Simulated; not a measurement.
# Charge state −1 of O_i (void) in ZnS (F-43m)

Wanted: the geometry of O_i (void) at charge −1 in ZnS (F-43m), and the states that it brings. We take a cell of 54 host atoms with 1 O put in.

Calculated with an electronic-structure code; plane-wave PAW DFT, r2SCAN; relaxation and single points of a defect supercell at fixed charge in a uniform background.

### Step 1. The starting structure

The cell holds 55 atoms: 27 Zn, 27 S and 1 O. Cell: a = 11.435 Å, b = 11.435 Å, c = 11.435 Å, α = 60.0°, β = 60.0°, γ = 60.0°. It derives from ZnS (space group F-43m). Nearest the centre at fractional (0.083, 0.750, 0.750): O55 at 0.00 Å, Zn17 at 2.33 Å, Zn13 at 2.33 Å, Zn5 at 2.33 Å, Zn35 at 2.33 Å, S52 at 2.70 Å, S48 at 2.70 Å, S54 at 2.70 Å. The cell carries charge −1.

Coordinates:

```xyz
55
Lattice="0.0000 8.0855 8.0855 8.0855 0.0000 8.0855 8.0855 8.0855 0.0000" Properties=species:S:1:pos:R:3 pbc="T T T"
Zn    0.0000    0.0000    0.0000
S     4.0427    4.0427    4.0427
Zn    2.6952    2.6952    0.0000
S     6.7379    6.7379    4.0427
Zn    5.3903    5.3903    0.0000
S     9.4331    9.4331    4.0427
Zn    2.6952    0.0000    2.6952
S     6.7379    4.0427    6.7379
Zn    5.3903    2.6952    2.6952
S     9.4331    6.7379    6.7379
Zn    8.0855    5.3903    2.6952
S    12.1282    9.4331    6.7379
Zn    5.3903    0.0000    5.3903
S     9.4331    4.0427    9.4331
Zn    8.0855    2.6952    5.3903
S    12.1282    6.7379    9.4331
Zn   10.7806    5.3903    5.3903
S    14.8234    9.4331    9.4331
Zn    0.0000    2.6952    2.6952
S     4.0427    6.7379    6.7379
Zn    2.6952    5.3903    2.6952
S     6.7379    9.4331    6.7379
Zn    5.3903    8.0855    2.6952
S     9.4331   12.1282    6.7379
Zn    2.6952    2.6952    5.3903
S     6.7379    6.7379    9.4331
Zn    5.3903    5.3903    5.3903
S     9.4331    9.4331    9.4331
Zn    8.0855    8.0855    5.3903
S    12.1282   12.1282    9.4331
Zn    5.3903    2.6952    8.0855
S     9.4331    6.7379   12.1282
Zn    8.0855    5.3903    8.0855
S    12.1282    9.4331   12.1282
Zn   10.7806    8.0855    8.0855
S    14.8234   12.1282   12.1282
Zn    0.0000    5.3903    5.3903
S     4.0427    9.4331    9.4331
Zn    2.6952    8.0855    5.3903
S     6.7379   12.1282    9.4331
Zn    5.3903   10.7806    5.3903
S     9.4331   14.8234    9.4331
Zn    2.6952    5.3903    8.0855
S     6.7379    9.4331   12.1282
Zn    5.3903    8.0855    8.0855
S     9.4331   12.1282   12.1282
Zn    8.0855   10.7806    8.0855
S    12.1282   14.8234   12.1282
Zn    5.3903    5.3903   10.7806
S     9.4331    9.4331   14.8234
Zn    8.0855    8.0855   10.7806
S    12.1282   12.1282   14.8234
Zn   10.7806   10.7806   10.7806
S    14.8234   14.8234   14.8234
O    12.1282    6.7379    6.7379
```

Screening for the image-charge correction: ε∞ = 6.09, ε0 = 9.21, computed on the host (DFPT, PBEsol, on the r2SCAN cell), and a cell off the functional's own equilibrium shifts the ionic part.

The cell's shortest repeat is 11.4 Å.

The run is spin-polarised, with the moment locked to 1 μB.

### Step 2. Relaxation, r2SCAN

Random displacements of about 0.05 Å break the site symmetry at the start, so that the relaxation can reach a distorted minimum if there is one. Forces are taken at one point at (¼, ¼, ¼). The cell holds 1 electron more than the neutral one, with a uniform background that keeps it neutral on the whole. The electron count is odd, so at least one spin is unpaired; this run locks the moment at 1 μB.

qm1_M1.relax/input.yaml reads:

```yaml
crystal:
  lattice:
    - [0.0, 2.69516123, 2.69516123]
    - [2.69516123, 0.0, 2.69516123]
    - [2.69516123, 2.69516123, 0.0]
  atoms:
    - { symbol: Zn, position: [0.0, 0.0, 0.0] }
    - { symbol: S, position: [0.75, 0.75, 0.75] }
  supercell: [3, 3, 3]
  defects: [{ interstitial: { symbol: O, position: [0.083333, 0.75, 0.75] } }]
total_charge: -1
basis:
  ecutwfc: 500
  xc_grid: 2
hamiltonian:
  xc: r2scan
  pseudopotentials: { kind: paw, paw: { folder: soft_1 } }
kpoints:
  mp_grid: { grid: [1, 1, 1], shift: [0.25, 0.25, 0.25] }
magnetization:
  spin_polarized: true
  initial_magnetization: 1
  spin_locking: { lock_magnetization: hard }
scf:
  occupations: { method: fixed }
  max_iter: 60
output:
  forces: true
  charged_corrections: { epsilon: 6.09, static_epsilon: 9.21 }
relax:
  f_tol: 0.02
  max_steps: 80
  random_displacement: { amplitude: 0.05, seed: 3757 }
checkpoint:
  write: "../qm1_M1.relax.run"
  compress: false
  write_wavefunctions: true
  write_every: 100000
```

Started as:

```console
> dft run input.yaml --threads 4 --pin off --max-ram 15073MiB --backend cpu --events-out ev --progress --plain --runs-dir out
```

Numbers of over 12 decimals in the logs are rounded to 6 here.

The log of the run:

```text
[... repeated set-up lines and file paths are left out, and long positions are rounded to six places ...]
Warning: This run holds its total moment fixed (magnetization.spin_locking.lock_magnetization: hard) and mixes its density by anderson or broyden (scf.mixing.algorithm, typed or taken by auto). [...]
Engine: dft, aarch64-unknown-linux-gnu
Pseudopotentials: kind: paw
Pseudopotential: Zn, paw, valence charge 12, recommended cutoff 500 eV (meta_gga), soft_1/Zn.paw
Pseudopotential: S, paw, valence charge 6, recommended cutoff 500 eV (meta_gga), soft_1/S.paw
Pseudopotential: O, paw, valence charge 6, recommended cutoff 500 eV (meta_gga), soft_1/O.paw
Functional definition: r2SCAN
  parameter k0 = 0.174
  parameter k1 = 0.065
  parameter a1 = 4.9479
  exchange = r2scan_x(k0 = k0, k1 = k1, a1 = a1)
  correlation = r2scan_c
Crystal: 55 atoms, lattice volume = 1057.178 Å³
Basis set: ecut = 500 eV, 26813 PW (Γ), exchange–correlation on 180×180×180 points (8 copies of the dense FFT grid, shifted against one another)
Bands: 302, of which v1, the nominal top of the filled ones, is band 247 counted from 1 (246 counted from 0)
Symmetry: 1 space group operations
k-points: 1
Non-local potential: Zn, projectors of the file, l = 0: 2, l = 1: 2, l = 2: 3, l = 3: 1
Non-local potential: S, projectors of the file, l = 0: 2, l = 1: 2, l = 2: 1
Non-local potential: O, projectors of the file, l = 0: 2, l = 1: 2, l = 2: 1
PAW form: soft (Blöchl's): semilocal exchange-correlation on the pseudo side does not see the compensation charge
PAW frozen core: Zn, regenerated for the run's functional (the file was generated under x = pbe(κ = 0.804, μ = 0.219515), c = pbe(β = 0.066725))
PAW frozen core: S, regenerated for the run's functional (the file was generated under x = pbe(κ = 0.804, μ = 0.219515), c = pbe(β = 0.066725))
PAW frozen core: O, regenerated for the run's functional (the file was generated under x = pbe(κ = 0.804, μ = 0.219515), c = pbe(β = 0.066725))
PAW one-centre angular grid: Zn, 590 points (default); XC on 160 Gauss nodes
PAW one-centre angular grid: S, 302 points (default); XC on 160 Gauss nodes
PAW one-centre angular grid: O, 302 points (default); XC on 160 Gauss nodes
Initial density: superposition of atomic densities (chi_scale 0.1, normalization cell, long waves kept (reshape's long-wave potential 0.42 eV rms))
Starting moments: Σ|m| = 1 μB on 55 of 55 sites
Initial wavefunctions: pseudopotential atomic-orbital guess
Functional: x = r2scan, c = r2scan; τ floored in thin density (d = 2e-4 eV/Å³)
SCF iter   1: F=—  HF=-114860.778424 eV  |F-HF|=—  |Δ(HF+E_count)|=         —  Δρ=4.20e-2 (↑3.41e-2 ↓4.20e-2)  dr2=9.69e1  dr2_τ=5.45e-1  dr2_m=3.39e-1  M=1.000 μB ∫|m|=1.025 μB  β_m=1.20  ethr=3.10e-3  ⟨swp⟩=5.0  Hψ=2222  notcnv=0  defer=98
preconditioner: auto → Resta (q_TF=auto, 2.403 Å⁻¹)  ε∞=5.6  [insulator: Δε(μ)=0.089 eV  Ē_g=11.810 eV  n_scr=258 (ndim 8)  ℏωp=25.4 eV  f_vac=0.000  ε∞_Penn≈5.6]
spin=Collinear: Resta preconditioning applied to the charge; magnetization (m = ρ↑ − ρ↓) channel mixes plain (no charge-response kernel on spin).
SCF iter   2: F=—  HF=-114857.430385 eV  |F-HF|=—  |Δ(HF+E_count)|=    3.35e0  Δρ=2.07e-2 (↑2.04e-2 ↓2.07e-2)  dr2=1.34e1  dr2_τ=6.50e-1  dr2_m=3.61e-2  M=1.000 μB ∫|m|=1.085 μB  β_m=1.20  ethr=3.10e-3  ⟨swp⟩=3.5  Hψ=1296  notcnv=0  defer=102  κ⁻¹=1.0e0(r=1)
SCF iter   3: F=—  HF=-114856.534397 eV  |F-HF|=—  |Δ(HF+E_count)|=   8.96e-1  Δρ=1.35e-2 (↑1.35e-2 ↓1.28e-2)  dr2=5.02e0  dr2_τ=1.62e-2  dr2_m=5.17e-2  M=1.000 μB ∫|m|=1.144 μB  β_m=1.20  ethr=2.73e-3  ⟨swp⟩=2.5  Hψ=1155  notcnv=0  defer=103  κ⁻¹=9.9e-3(r=2)
SCF iter   4: F=—  HF=-114856.502828 eV  |F-HF|=—  |Δ(HF+E_count)|=   3.16e-2  Δρ=7.25e-3 (↑7.25e-3 ↓6.09e-3)  dr2=1.55e0  dr2_τ=8.71e-3  dr2_m=1.85e-2  M=1.000 μB ∫|m|=1.211 μB  β_m=1.20  ethr=1.02e-3  ⟨swp⟩=3.5  Hψ=1168  notcnv=0  defer=104  κ⁻¹=4.0e-3(r=3)
SCF iter   5: F=—  HF=-114856.637826 eV  |F-HF|=—  |Δ(HF+E_count)|=   1.35e-1  Δρ=3.73e-3 (↑3.73e-3 ↓3.12e-3)  dr2=4.82e-1  dr2_τ=4.51e-3  dr2_m=3.00e-3  M=1.000 μB ∫|m|=1.193 μB  β_m=1.20  ethr=3.14e-4  ⟨swp⟩=2.5  Hψ=1158  notcnv=0  defer=107  κ⁻¹=1.2e-3(r=4)
SCF iter   6: F=—  HF=-114856.653823 eV  |F-HF|=—  |Δ(HF+E_count)|=   1.60e-2  Δρ=1.35e-3 (↑1.32e-3 ↓1.35e-3)  dr2=4.86e-2  dr2_τ=4.53e-4  dr2_m=1.47e-3  M=1.000 μB ∫|m|=1.184 μB  β_m=1.20  ethr=9.79e-5  ⟨swp⟩=4.0  Hψ=1009  notcnv=0  defer=107  κ⁻¹=1.0e-4(r=5)
SCF iter   7: F=—  HF=-114856.667277 eV  |F-HF|=—  |Δ(HF+E_count)|=   1.35e-2  Δρ=9.24e-4 (↑8.63e-4 ↓9.24e-4)  dr2=2.07e-2  dr2_τ=1.51e-4  dr2_m=2.80e-4  M=1.000 μB ∫|m|=1.190 μB  β_m=1.20  ethr=9.86e-6  ⟨swp⟩=3.0  Hψ=1159  notcnv=0  defer=107  κ⁻¹=4.7e-5(r=6)
SCF iter   8: F=—  HF=-114856.671055 eV  |F-HF|=—  |Δ(HF+E_count)|=   3.78e-3  Δρ=5.95e-4 (↑3.45e-4 ↓5.95e-4)  dr2=4.85e-3  dr2_τ=5.66e-5  dr2_m=2.95e-4  M=1.000 μB ∫|m|=1.191 μB  β_m=1.20  ethr=4.20e-6  ⟨swp⟩=2.5  Hψ=1003  notcnv=0  defer=107  κ⁻¹=9.2e-6(r=7)
SCF iter   9: F=—  HF=-114856.673218 eV  |F-HF|=—  |Δ(HF+E_count)|=   2.16e-3  Δρ=4.75e-4 (↑2.55e-4 ↓4.75e-4)  dr2=2.39e-3  dr2_τ=1.18e-5  dr2_m=1.42e-4  M=1.000 μB ∫|m|=1.190 μB  β_m=1.20  ethr=9.84e-7  ⟨swp⟩=3.0  Hψ=1004  notcnv=0  defer=107  κ⁻¹=1.9e-6(r=8)
SCF iter  10: F=—  HF=-114856.674191 eV  |F-HF|=—  |Δ(HF+E_count)|=   9.73e-4  Δρ=4.89e-4 (↑2.61e-4 ↓4.89e-4)  dr2=2.44e-3  dr2_τ=1.20e-5  dr2_m=1.41e-4  M=1.000 μB ∫|m|=1.189 μB  β_m=1.20  ethr=4.85e-7  ⟨swp⟩=2.0  Hψ=999  notcnv=0  defer=107  κ⁻¹=6.0e-6(r=8)
SCF iter  11: F=—  HF=-114856.674503 eV  |F-HF|=—  |Δ(HF+E_count)|=   3.12e-4  Δρ=4.95e-4 (↑2.60e-4 ↓4.95e-4)  dr2=2.41e-3  dr2_τ=1.09e-5  dr2_m=1.43e-4  M=1.000 μB ∫|m|=1.189 μB  β_m=1.20  ethr=4.85e-7  ⟨swp⟩=2.0  Hψ=999  notcnv=0  defer=107  κ⁻¹=3.7e-7(r=8)
SCF iter  12: F=—  HF=-114856.672993 eV  |F-HF|=—  |Δ(HF+E_count)|=   1.51e-3  Δρ=4.67e-4 (↑2.53e-4 ↓4.67e-4)  dr2=2.25e-3  dr2_τ=1.06e-5  dr2_m=1.26e-4  M=1.000 μB ∫|m|=1.190 μB  β_m=1.20  ethr=4.85e-7  ⟨swp⟩=3.0  Hψ=1002  notcnv=0  defer=107  κ⁻¹=7.8e-7(r=8)
SCF iter  13: F=—  HF=-114856.671683 eV  |F-HF|=—  |Δ(HF+E_count)|=   1.31e-3  Δρ=4.29e-4 (↑2.42e-4 ↓4.29e-4)  dr2=1.99e-3  dr2_τ=8.72e-6  dr2_m=9.52e-5  M=1.000 μB ∫|m|=1.190 μB  β_m=1.20  ethr=4.56e-7  ⟨swp⟩=3.0  Hψ=1002  notcnv=0  defer=107  κ⁻¹=2.5e-2(r=7)
SCF iter  14: F=—  HF=-114856.675062 eV  |F-HF|=—  |Δ(HF+E_count)|=   3.38e-3  Δρ=5.23e-4 (↑2.58e-4 ↓5.23e-4)  dr2=2.38e-3  dr2_τ=1.53e-5  dr2_m=2.68e-4  M=1.000 μB ∫|m|=1.192 μB  β_m=1.20  ethr=4.03e-7  ⟨swp⟩=4.0  Hψ=1298  notcnv=0  defer=107  κ⁻¹=1.5e-2(r=7)
[...]
SCF iter   4: F=—  HF=-114858.448326 eV  |F-HF|=—  |Δ(HF+E_count)|=   4.95e-4  Δρ=1.03e-4 (↑1.00e-4 ↓1.03e-4)  dr2=2.26e-4  dr2_τ=1.79e-6  dr2_m=1.38e-6  M=1.000 μB ∫|m|=1.197 μB  β_m=1.20  ethr=3.18e-7  ⟨swp⟩=2.0  Hψ=997  notcnv=0  defer=107  κ⁻¹=4.0e-3(r=3)
SCF iter   5: F=—  HF=-114858.448423 eV  |F-HF|=—  |Δ(HF+E_count)|=   9.63e-5  Δρ=3.63e-5 (↑3.53e-5 ↓3.63e-5)  dr2=5.23e-5  dr2_τ=3.36e-7  dr2_m=1.37e-6  M=1.000 μB ∫|m|=1.196 μB  β_m=1.20  ethr=4.58e-8  ⟨swp⟩=2.0  Hψ=997  notcnv=0  defer=101  κ⁻¹=1.5e-3(r=4)
SCF iter   6: F=—  HF=-114858.449096 eV  |F-HF|=—  |Δ(HF+E_count)|=   6.73e-4  Δρ=2.45e-5 (↑2.23e-5 ↓2.45e-5)  dr2=2.79e-5  dr2_τ=7.31e-8  dr2_m=1.46e-7  M=1.000 μB ∫|m|=1.196 μB  β_m=1.20  ethr=1.06e-8  ⟨swp⟩=2.0  Hψ=989  notcnv=0  defer=101  κ⁻¹=3.2e-4(r=5)
SCF iter   7: F=—  HF=-114858.449098 eV  |F-HF|=—  |Δ(HF+E_count)|=   2.00e-6  Δρ=1.10e-5 (↑1.05e-5 ↓1.10e-5)  dr2=4.11e-6  dr2_τ=5.14e-8  dr2_m=2.22e-7  M=1.000 μB ∫|m|=1.196 μB  β_m=1.20  ethr=5.65e-9  ⟨swp⟩=2.0  Hψ=996  notcnv=0  defer=101  κ⁻¹=1.2e-4(r=6)
SCF iter   8: F=—  HF=-114858.449099 eV  |F-HF|=—  |Δ(HF+E_count)|=   6.49e-7  Δρ=3.89e-6 (↑3.71e-6 ↓3.89e-6)  dr2=5.42e-7  dr2_τ=3.25e-9  dr2_m=5.17e-9  M=1.000 μB ∫|m|=1.196 μB  β_m=1.20  ethr=8.34e-10  ⟨swp⟩=2.0  Hψ=996  notcnv=0  defer=101  κ⁻¹=1.9e-5(r=7)
SCF iter   9: F=—  HF=-114858.449099 eV  |F-HF|=—  |Δ(HF+E_count)|=   2.68e-7  Δρ=2.30e-6 (↑2.26e-6 ↓2.30e-6)  dr2=1.80e-7  dr2_τ=1.36e-9  dr2_m=1.92e-9  M=1.000 μB ∫|m|=1.196 μB  β_m=1.20  ethr=1.10e-10  ⟨swp⟩=2.0  Hψ=996  notcnv=0  defer=101  κ⁻¹=4.2e-6(r=8)
SCF iter  10: F=-114858.449099 eV  HF=-114858.449099 eV  |F-HF|=1.68e-8  |Δ(HF+E_count)|=   1.67e-7  Δρ=9.74e-7 (↑9.74e-7 ↓9.25e-7)  dr2=3.57e-8  dr2_τ=1.58e-10  dr2_m=4.22e-10  M=1.000 μB ∫|m|=1.196 μB  ethr=2.03e-11  ⟨swp⟩=4.0  Hψ=1976  notcnv=0
SCF 7 converged in 10 iterations: F = -114858.449099 eV  dr2 = 3.57e-8
relax step   7: F+E_penalty+E_count = -114858.44909898 eV  Δ(F+E_penalty+E_count) = -3.403e-3 eV  max|allowed force component| = 1.818e-2 eV/Å  Δτ_max = 0.0231 Å  (10 SCF iters, accepted)
NSCF: frozen V_eff on 1 k-points
the band table was solved once a step of the walk had ended and its energy, with any forces and stress, was formed, with the checks that follow a solve (2643 applications of the Hamiltonian). They found nothing against the state; [...]
iter 1 solved again at ethr=7.25e-12 eV; its pass at ethr=3.10e-3 eV (dr2=3.57e-8 eV) is discarded
SCF iter   1: F=—  HF=-114858.449099 eV  |F-HF|=—  |Δ(HF+E_count)|=         —  Δρ=9.74e-7 (↑9.74e-7 ↓9.25e-7)  dr2=3.58e-8  dr2_τ=1.58e-10  dr2_m=4.22e-10  M=1.000 μB ∫|m|=1.196 μB  β_m=1.20  ethr=7.25e-12  ⟨swp⟩=1.0  Hψ=1682  notcnv=0
SCF iter   2: F=-114858.449099 eV  HF=-114858.449099 eV  |F-HF|=1.08e-8  |Δ(HF+E_count)|=   9.30e-9  Δρ=7.29e-7 (↑7.26e-7 ↓7.29e-7)  dr2=2.23e-8  dr2_τ=7.31e-11  dr2_m=2.57e-11  M=1.000 μB ∫|m|=1.196 μB  ethr=7.25e-12  ⟨swp⟩=2.5  Hψ=1106  notcnv=0
SCF 8 converged in 2 iterations: F = -114858.449099 eV  dr2 = 2.23e-8
NSCF: frozen V_eff on 1 k-points
the band table was solved once a step of the walk had ended and its energy, with any forces and stress, was formed, with the checks that follow a solve (1836 applications of the Hamiltonian). They found nothing against the state; [...]
SCF converged after 2 iterations
Stability not checked: this state was not tested for a lower state beside it, because the mixer in use, unlike msr1, does not test its closes by its own steps (another_mixer; see scf.mixing.algorithm and scf.lower_state_search)
Magnetization: 1.0000 μB (247.0000 up, 246.0000 down)
Absolute magnetization: 1.2025 μB (∫|ρ↑−ρ↓|, with the PAW one-centre terms)
Spin contamination: 0.0070 ħ² per cell (⟨S²⟩ above its minimum at these occupations)
Per-site moments (μB) at R_I (Å): [(0.000386504, 0.937999), (0.00408359, 0.958048), (0.000555205, 0.940394), [... 52 left out ...]
Free energy (F): -114858.449099 eV
Harris-Foulkes:  -114858.449099 eV  (|F-HF|=1.08e-8)
Internal energy: -114858.449099 eV  (E = F + TS)
E sigma→0 (E₀):  -114858.449099 eV
Fermi energy:    5.789541 (↑ 5.675847, ↓ 5.789541) eV
--- Per-component energies (eV) ---
  E_band       = -5.033508
  E_kinetic    = 6994.428697
  E_local      = -61980.106474  (includes V_loc(G=0)·N_el)
  E_nonlocal   = 23304.645830
  E_hartree    = 23751.577415
  E_xc         = -4239.456653
  E_vxc        = -3911.054102  (∫ρ·V_xc dr)
  E_paw        = -68571.064434  (= ΣΔE_a)
  E_vpaw       = -12107.058051  (= ΣTr[D̂ρ^β])
  E_aug_tail   = 0.002209  (compensation charges beyond the density's cutoff)
  E_vtau       = 190.954505  (kinetic-family band-sum trace: ∫τ·v_τ [+ j·A + Jᵃ·Aᵃ] dr)
  E_ewald      = -34110.549390
  E_core_change = -7.926298  (= ΣΔE_core)
  E_smearing   = -0.000000  (= −TS)
  E_closure    = 0.000000  (closes the sum)
  E_deformation_potential = -12.008926  (in the stress; not in F)
  Σ components = -114858.449099   (vs F -114858.449099, Δ=0.00e0)
--- Forces (eV/Å), atoms counted from 1 ---
  atom   1  Zn    -0.00358124     0.00342877     0.00141160
  atom   2  S     -0.00003013    -0.00622863    -0.00872414
  [... 2 atoms left out ...]
  atom   5  Zn    -0.00981754     0.00900368    -0.00075164
  [... 4 atoms left out ...]
  atom  10  S     -0.01819067    -0.00625924     0.00362639
  [... 2 atoms left out ...]
  atom  13  Zn     0.00256664    -0.00180781    -0.00154179
  [... 2 atoms left out ...]
  atom  16  S      0.00225844    -0.00469174    -0.00844410
  atom  17  Zn     0.00228347     0.00544599    -0.00103020
  [... 17 atoms left out ...]
  atom  35  Zn     0.00215763    -0.00591285     0.00679936
  [... 12 atoms left out ...]
  atom  48  S      0.00621163    -0.00577954     0.00395779
  [... 3 atoms left out ...]
  atom  52  S      0.00382376     0.00397948     0.00026932
  [... 1 atom left out ...]
  atom  54  S     -0.01350677    -0.00480518    -0.00200188
  atom  55  O      0.01608375    -0.01532021    -0.00991260
  max |Σ_I F_I| component: 4.71e-4 eV/Å
--- Charged-cell corrections in eV (Makov–Payne, q = -1.000 e, ε = 9.210) ---
  F (periodic)     = -114858.449099  (uncorrected; the corrections below are reported, never added to it)
  E_corr1          = +0.221642  (monopole, q²α_M/2εL)
  F Makov-Payne    = -114858.227457  (F + E_corr1; no measured alignment; for a localised charge, not one spread in a band: unchecked)
  no potential alignment in this run, which stands beside a crystal: run the host's input off dft write-host-input, and read the two finished runs by dft place-levels (neither reads a slab, a wire or a sheet, whose cell leaves a vacuum)
--- Band table (eV) ---
  k-point 0 ↑: bands = ["-13.0182", "-8.0036", "-7.6257", "-7.4611", [... 294 left out ...] "12.9975", "13.0317", "13.0592", "13.1029"]
  k-point 0 ↓: bands = ["-11.8826", "-7.9893", "-7.6097", "-7.4328", [... 294 left out ...] "13.0087", "13.0359", "13.0687", "13.1102"]
--- Relaxed structure (7 steps of the walk, 6 accepted, 0 SCFs on fresh bases) ---
  F+E_penalty+E_count = -114858.44909898 eV   max|allowed force component| = 1.818e-2 eV/Å
  atoms:
    - { symbol: Zn, position: [-0.002550, 0.004929, 0.002814] }
    - { symbol: S, position: [0.248878, 0.246134, 0.254368] }
    [... 2 atoms left out ...]
    - { symbol: Zn, position: [-0.000811, -0.027630, 0.680650] }
    [... 4 atoms left out ...]
    - { symbol: S, position: [0.263342, 0.570573, 0.570936] }
    [... 2 atoms left out ...]
    - { symbol: Zn, position: [0.012551, 0.678855, -0.025362] }
    [... 2 atoms left out ...]
    - { symbol: S, position: [0.251872, 0.918094, 0.580803] }
    - { symbol: Zn, position: [0.013187, 0.679630, 0.666642] }
    [... 17 atoms left out ...]
    - { symbol: Zn, position: [0.306048, 0.665505, 0.680761] }
    [... 12 atoms left out ...]
    - { symbol: S, position: [0.914114, 0.580240, 0.920765] }
    [... 3 atoms left out ...]
    - { symbol: S, position: [0.904175, 0.929724, 0.570741] }
    [... 1 atom left out ...]
    - { symbol: S, position: [0.903818, 0.928197, 0.929998] }
    - { symbol: O, position: [0.082138, 0.748137, 0.751550] }
```

The job ended after 9.5 min (4 threads of Arm Neoverse V2, shared host; peak memory 5 GiB; 38 min of CPU time).

The steps of the relaxation:

| step | energy less that of the first step (eV) | largest force component (eV/Å) |
| --- | --- | --- |
| 1 | 0.0000 | 1.6435 |
| 2 | -1.1151 | 0.9488 |
| 3 | -1.4724 | 0.9514 |
| 4 | -1.6650 | 0.1130 |
| 5 | -1.6591 | 0.1699 |
| 6 | -1.6838 | 0.0317 |
| 7 | -1.6872 | 0.0182 |

Relaxation step 5 was tried and not accepted.

The atoms that moved most (Å, from the sites as typed, ahead of the random displacement, the mean shift of all atoms taken out):

| atom | dx | dy | dz | length |
| --- | --- | --- | --- | --- |
| Zn35 | 0.106 | -0.108 | -0.226 | 0.272 |
| Zn5 | -0.109 | 0.105 | -0.226 | 0.272 |
| Zn17 | 0.106 | 0.105 | 0.216 | 0.262 |
| Zn13 | -0.105 | -0.105 | 0.204 | 0.253 |
| S52 | 0.005 | -0.204 | 0.009 | 0.205 |
| S54 | 0.202 | 0.002 | -0.006 | 0.202 |
| S10 | -0.202 | 0.006 | 0.009 | 0.202 |
| S12 | 0.003 | 0.201 | -0.007 | 0.201 |

The largest force component ends at 0.0182 eV/Å, within the tolerance of 0.02 eV/Å. The energy fell by 1.69 eV, counted from the randomly displaced start.

Neighbours of O55 at the end:

```
atom  distance (Å)
Zn17         2.079
Zn13         2.085
Zn35         2.092
 Zn5         2.095
 S48         2.716
 S16         2.747
 S12         2.895
 S10         2.896
 S54         2.899
 S52         2.901
```

[end of part 1 of 2]

[Logs are printed without paths, hosts, clocks, repeated set-up lines and the standing remarks that a program may print on its own settings, such as how far it seeks lower states.]

[Hosts, paths, dates, database ids (printed as entryN), source tags and the programs' standing remarks are cut or masked in the printed files.]

[A defect's name tells the site on which it was built; relaxed atoms can leave that site.]

[For some hosts the program warned that the k-mesh of the response run may be too coarse for force constants and the static dielectric constant; such warnings are not shown here.]
